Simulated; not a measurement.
# Y_Al (+1) in a 72-atom cell of AlN (P6_3mc), part 2 of 2

Aim: the structure, spin and electronic states of Y_Al in AlN (P6_3mc) with charge +1. The model is a cell of 72 host atoms with 1 Al taken out and 1 Y put in.

Plane-wave PAW DFT, r2SCAN; relaxation and single points of a defect supercell at fixed charge in a uniform background.

So far: The starting structure; Relaxing the atoms, r2SCAN.

**3. Levels and charges at this geometry**

Level of this step: plane-wave PAW DFT, r2SCAN; single point of a charged defect supercell on the structure relaxed with r2SCAN; PAW set soft_1.

The relaxed structure is kept and the sampling changed to a 2×2×2 shifted mesh. This run also reports how far each state near the gap is spread, and the spin density at the nuclei.

The sampling is now a 2×2×2 shifted mesh.

Input file qp1_M1.point/input.yaml:

```yaml
crystal:
  checkpoint: "../qp1_M1.relax.run"
  host: checkpoint
total_charge: 1
basis:
  ecutwfc: 500
  xc_grid: 2
hamiltonian:
  xc: r2scan
  pseudopotentials: { kind: paw, paw: { folder: soft_1 } }
kpoints:
  mp_grid: { grid: [2, 2, 2], shift: [0.5, 0.5, 0.5] }
magnetization:
  spin_polarized: true
  initial_magnetization: 1
  spin_locking: { lock_magnetization: hard }
scf:
  occupations: { method: fermi_dirac, width: 0.01 }
  max_iter: 60
output:
  forces: true
  eigenvalues: true
  charged_corrections:
    epsilon: [4.49, 4.49, 4.72]
    static_epsilon: [8.15, 8.15, 9.65]
    defect_position: [0.444444, 0.555556, 0.499602]
  eigenstates: { localisation: true }
  populations: true
  efg: {}
checkpoint:
  read: "../qp1_M1.relax.run"
  write: "../qp1_M1.point.run"
  compress: false
  write_wavefunctions: false
  write_every: 100000
```

Started as:

```
dft run input.yaml --threads 4 --pin off --max-ram 7536MiB --backend cpu --events-out ev --progress --plain --runs-dir out
```

Numbers of over 12 decimals in the logs are rounded to 6 here.

Output:

```text
[...]
crystal.checkpoint: the structure is that of <dir>, a `relax` run, at its step 14: its result, under r2scan at a charge of 1 e; 72 atoms read, 0 with a starting moment; crystal.structure_sha256 for this input is
Y: output.efg is read without spin–orbit coupling, which moves field gradients at and beside such atoms by some per cent and up to a factor of two; PAW files take it under magnetization.noncollinear and magnetization.spin_orbit
[...]
Crystal: 72 atoms, lattice volume = 748.907 Å³
Basis set: ecut = 500 eV, 18913 PW (Γ), exchange–correlation on 144×144×150 points (8 copies of the dense FFT grid, shifted against one another)
Bands: 220, of which v1, the nominal top of the filled ones, is band 148 counted from 1 (147 counted from 0)
Symmetry: 1 space group operations
[...]
k-points: 4 of 8 (time reversal used)
[...]
Stability of the state it starts from, as read at its close in the collinear treatment: not read, because the mixer in use, unlike msr1, does not test its closes by its own steps (another_mixer); its run was given moments
Starting moments: Σ|m| = 1 μB on 72 of 72 sites; this step starts from the density that it was given
[...]
SCF iter  11: F=-36750.438617 eV  HF=-36750.438617 eV  |F-HF|=5.82e-11  |Δ(HF+E_count)|=   7.18e-9  Δρ=1.04e-6 (↑8.68e-7 ↓1.04e-6)  dr2=1.66e-8  dr2_τ=2.33e-10  dr2_m=3.96e-10  M=1.000 μB ∫|m|=1.137 μB  ethr=1.47e-11  ⟨swp⟩=3.0  Hψ=3416  notcnv=0
SCF 1 converged in 11 iterations: F = -36750.438617 eV  dr2 = 1.66e-8
[...]
this state was not tested for a lower state beside it, because the mixer in use, unlike msr1, does not test its closes by its own steps (another_mixer; see scf.mixing.algorithm and scf.lower_state_search)
SCF converged after 11 iterations
Magnetization: 1.0000 μB (148.0000 up, 147.0000 down)
Absolute magnetization: 1.1385 μB (∫|ρ↑−ρ↓|, with the PAW one-centre terms)
[...]
Per-site moments (μB) at R_I (Å): [(-5.521354253525815e-5, 0.773949), (0.00030776, 0.763038), (0.00362413, 0.774879), [... 69 left out ...]
Free energy (F): -36750.438617 eV
[...]
Internal energy: -36750.438615 eV  (E = F + TS)
E sigma→0 (E₀):  -36750.438616 eV
Entropy (-TS):   -0.000003 eV (-0.000 meV/atom)
Fermi energy:    7.229663 (↑ 9.750118, ↓ 7.229663) eV
[...]
--- Forces (eV/Å), atoms counted from 1 ---
  atom   1  Al     0.01923312    -0.01910361    -0.02168946
  atom   2  Al    -0.04997947     0.04049436    -0.04207594
  [... 7 atoms left out ...]
  atom  10  Al     0.00460091    -0.00031826    -0.04031614
  atom  11  N      0.12737423     0.02728375    -0.01142576
  [... 1 atom left out ...]
  atom  13  Al     0.04152840    -0.02381083    -0.03250877
  [... 20 atoms left out ...]
  atom  34  Y     -0.14455592     0.07521736     0.06951478
  atom  35  N      0.15583931    -0.07746455    -0.05333582
  atom  36  N     -0.03539136     0.01802999     0.02319114
  atom  37  Al     0.01784283    -0.00744743    -0.02454427
  [... 2 atoms left out ...]
  atom  40  N     -0.04301749     0.02234510     0.06591335
  [... 2 atoms left out ...]
  atom  43  N      0.03777335    -0.09892032    -0.01877068
  [... 1 atom left out ...]
  atom  45  Al     0.03435349    -0.02151775    -0.03348746
  [... 27 atoms left out ...]
  max |Σ_I F_I| component: 1.31e-2 eV/Å
--- PAW observables at the nuclei: V_zz in 10²¹ V/m², potentials from the cell's mean, atoms counted from 1 ---
  [... 18 lines on atoms farther from the defect left out ...]
  atom  10  Al V_zz =    -0.859022   η = 0.0139   by run symmetry: allowed
            electrostatic potential = -1231.341828 V   contact ρ = 10108.241236 e/Å³   contact ρ_s (e/Å³): all electrons -0.020146, valence -0.023845
  atom  11  N  V_zz =    -1.407201   η = 0.2238   by run symmetry: allowed
[...]
atom  13  Al V_zz =    -0.490300   η = 0.2430   by run symmetry: allowed
[...]
atom  34  Y  V_zz =    +5.107565   η = 0.2043   by run symmetry: allowed
[...]
atom  35  N  V_zz =    +5.271524   η = 0.0494   by run symmetry: allowed
[...]
atom  36  N  V_zz =    +0.830021   η = 0.5482   by run symmetry: allowed
[...]
atom  37  Al V_zz =    -0.461034   η = 0.8045   by run symmetry: allowed
[...]
atom  40  N  V_zz =    -2.066279   η = 0.1325   by run symmetry: allowed
[...]
atom  43  N  V_zz =    -1.410258   η = 0.2183   by run symmetry: allowed
[...]
atom  45  Al V_zz =    -0.492115   η = 0.2492   by run symmetry: allowed
[...]
F Makov-Payne    = n/a  (the rows are of the electrons' constant alone; dft place-levels tells what screens the charge)
[...]
--- Band table (eV; the first three rows and the last of 8) ---
[...]
[... further k-points left out ...]
--- Löwdin populations: 72 sites ---
  site symbol       q [e]    m [muB]
     0     Al      1.8500    -0.0006
     1     Al      1.8640    -0.0017
  [... 7 atoms left out ...]
     9     Al      1.8623    -0.0034
    10      N      5.9508     0.0981
  [... 1 atom left out ...]
    12     Al      1.8664    -0.0002
  [... 20 atoms left out ...]
    33      Y     10.0084     0.0531
    34      N      5.8066     0.4934
    35      N      6.0230     0.0186
    36     Al      1.8706     0.0001
  [... 2 atoms left out ...]
    39      N      5.9966     0.0059
  [... 2 atoms left out ...]
    42      N      5.9511     0.0973
  [... 1 atom left out ...]
    44     Al      1.8664    -0.0002
  [... 27 atoms left out ...]
  spilling = 0.008090 (of n_electrons = 295.000000)
```

Run time: 3.3 min. Hardware: 4 threads of Arm Neoverse V1, shared host; peak memory 4.6 GiB.

Under r2SCAN at a 2×2×2 shifted mesh the largest force component on this structure is 0.16 eV/Å, so it isn't at rest in these settings.

From eigenstates.tsv, first k-point; energies on the run's zero. The participation number counts the atoms that a state is spread over, of 72; bands count from 0.

| spin | band | energy (eV) | occupation | participation | largest share on | share |
| --- | --- | --- | --- | --- | --- | --- |
| down | 141 | 6.714 | 1.00 | 31.0 | N40 | 0.11 |
| down | 142 | 6.781 | 1.00 | 40.6 | N23 | 0.05 |
| down | 143 | 6.833 | 1.00 | 40.5 | N40 | 0.05 |
| down | 144 | 6.936 | 1.00 | 24.3 | N40 | 0.11 |
| down | 145 | 6.954 | 1.00 | 22.2 | N11 | 0.15 |
| down | 146 | 7.039 | 1.00 | 19.1 | N40 | 0.11 |
| down | 147 | 7.455 | 0.00 | 6.0 | N35 | 0.36 |
| down | 148 | 12.530 | 0.00 | 11.7 | Y34 | 0.26 |
| down | 149 | 12.651 | 0.00 | 8.6 | Y34 | 0.32 |
| down | 150 | 12.764 | 0.00 | 9.1 | Y34 | 0.30 |
| down | 151 | 13.096 | 0.00 | 15.8 | Y34 | 0.22 |
| up | 142 | 6.705 | 1.00 | 35.0 | N11 | 0.07 |
| up | 143 | 6.774 | 1.00 | 38.7 | N7 | 0.05 |
| up | 144 | 6.814 | 1.00 | 34.9 | N43 | 0.08 |
| up | 145 | 6.886 | 1.00 | 24.6 | N11 | 0.12 |
| up | 146 | 6.940 | 1.00 | 24.6 | N11 | 0.11 |
| up | 147 | 6.994 | 1.00 | 18.5 | N40 | 0.18 |
| up | 148 | 12.508 | 0.00 | 11.4 | Y34 | 0.26 |
| up | 149 | 12.622 | 0.00 | 8.3 | Y34 | 0.32 |
| up | 150 | 12.727 | 0.00 | 8.8 | Y34 | 0.31 |
| up | 151 | 13.061 | 0.00 | 12.6 | Y34 | 0.25 |
| up | 152 | 13.148 | 0.00 | 46.1 | Y34 | 0.08 |

Under r2SCAN at the first k-point of a 2×2×2 shifted mesh, the highest filled state is spin down, spread over 19 of 72 atoms, and the lowest empty one, 0.42 eV above it, is spin down, spread over 6 of 72 atoms.

Valence electrons by atom (Löwdin), nearest atoms first, with the excess over far atoms of the same element, which can also hold differences between inequivalent host sites (the log counts sites from 0):

| atom | distance from the centre (Å) | electrons | excess |
| --- | --- | --- | --- |
| Y34 | 0.15 | 10.008 | - |
| N40 | 2.07 | 5.997 | -0.066 |
| N11 | 2.13 | 5.951 | -0.112 |
| N43 | 2.14 | 5.951 | -0.112 |
| N35 | 2.28 | 5.807 | -0.256 |
| N36 | 2.98 | 6.023 | -0.040 |
| Al13 | 3.12 | 1.866 | 0.015 |
| Al45 | 3.13 | 1.866 | 0.015 |

The largest moments in the atoms' spheres: N35 0.36, N27 0.07, N59 0.07, N11 0.07, N43 0.07, Y34 0.04 μB.

Contact couplings A = (2/3) μ0 ge μB gN μN ρs / (2S h), for each element's most abundant magnetic isotope:

| atom | isotope | distance from the centre (Å) | contact spin density (e/Å³) | A (MHz) |
| --- | --- | --- | --- | --- |
| N35 | 14N | 2.28 | 0.523 | 25.0 |
| Al26 | 27Al | 3.20 | -0.136 | -23.5 |
| Al58 | 27Al | 3.21 | -0.135 | -23.4 |
| Al33 | 27Al | 3.22 | -0.101 | -17.5 |
| Y34 | 89Y | 0.15 | 0.352 | -11.5 |
| Al50 | 27Al | 5.37 | -0.0357 | -6.2 |
| Al9 | 27Al | 3.16 | -0.0244 | -4.2 |
| Al41 | 27Al | 3.16 | -0.0241 | -4.2 |
| N11 | 14N | 2.13 | 0.0768 | 3.7 |
| N43 | 14N | 2.14 | 0.0759 | 3.6 |

From the caveats of place-levels on the r2SCAN run of this state at a 2×2×2 shifted mesh, each cut to its opening words:

- charge +1 (1 μB): a band-filling correction moves a carrier to the host's band edge, which changes its energy by -0.039 eV
- charge +1 (1 μB): its alignment with the host at atomic sites is doubtful: the mean over the far sites moves by -0.0620 eV from their farther parts to their nearer, more than [...]
- charge +1 (1 μB): its displacements don't fall off away from the defect: farther atoms stand 0.017 Å off the host's places
- charge +1 (1 μB): flagged: stability check not made

**4. Results**

```json
{
 "charge": "+1",
 "total moment": "1.00 μB, locked in the input",
 "energy gained in the first finished relaxation of this state as set up": "5.88 eV, from the randomly displaced start",
 "largest displacement from the ideal sites": "0.39 Å",
 "neighbours of Y34": "N 2.14, N 2.14, N 2.16, N 2.20, N 2.85, Al 3.07, Al 3.08, Al 3.08 Å",
 "move of Y34 off its site": "0.15 Å",
 "highest filled state at the first k-point": "spin down, spread over 19 of 72 atoms",
 "lowest empty state at the first k-point": "0.42 eV above it, spin down, spread over 6 of 72 atoms",
 "largest moment in an atom's sphere": "0.36 μB on N35"
}
```

In words: At charge +1 the cell relaxes by 5.88 eV from its start (a figure that depends in part on that start) in its first finished relaxation; after the last one (r2SCAN) atoms stand up to 0.39 Å from the ideal sites; at the first k-point the highest filled state is spread over 19 of 72 atoms and the lowest empty one lies 0.42 eV above it. place-levels (r2SCAN) holds charge +1 at 1 μB, and puts (+1/0) at -0.11 eV (with band filling) above the valence top, with a gap of 4.88 eV. The energy fell by 5.879 eV from the randomly displaced start; against the sites as typed, N35 ends farthest off, by 0.39 Å, once the mean shift is taken out. Against a neutral run at the same places, place-levels reads the difference in charge as narrow (1.21 Å where it is widest against the cell, wide from 1.40 Å); the carrier so read can be that of either run. Under r2SCAN at a 2×2×2 shifted mesh, the place-levels run that reads this state adds a band-filling term of -0.04 eV, which it does where it finds carriers beyond a band edge of the host. Keep in mind: r2SCAN makes the gap too small and tends to spread out bound carriers; force components of up to 0.16 eV/Å remain in a run at the final settings.

[Logs are printed without paths, hosts, clocks, repeated set-up lines and the standing remarks that a program may print on its own settings, such as how far it seeks lower states.]

[Hosts, paths, dates, database ids (printed as entryN), source tags and the programs' standing remarks are cut or masked in the printed files.]

[A defect's name tells the site on which it was built; relaxed atoms can leave that site.]

[For some hosts the program warned that the k-mesh of the response run may be too coarse for force constants and the static dielectric constant; such warnings are not shown here.]
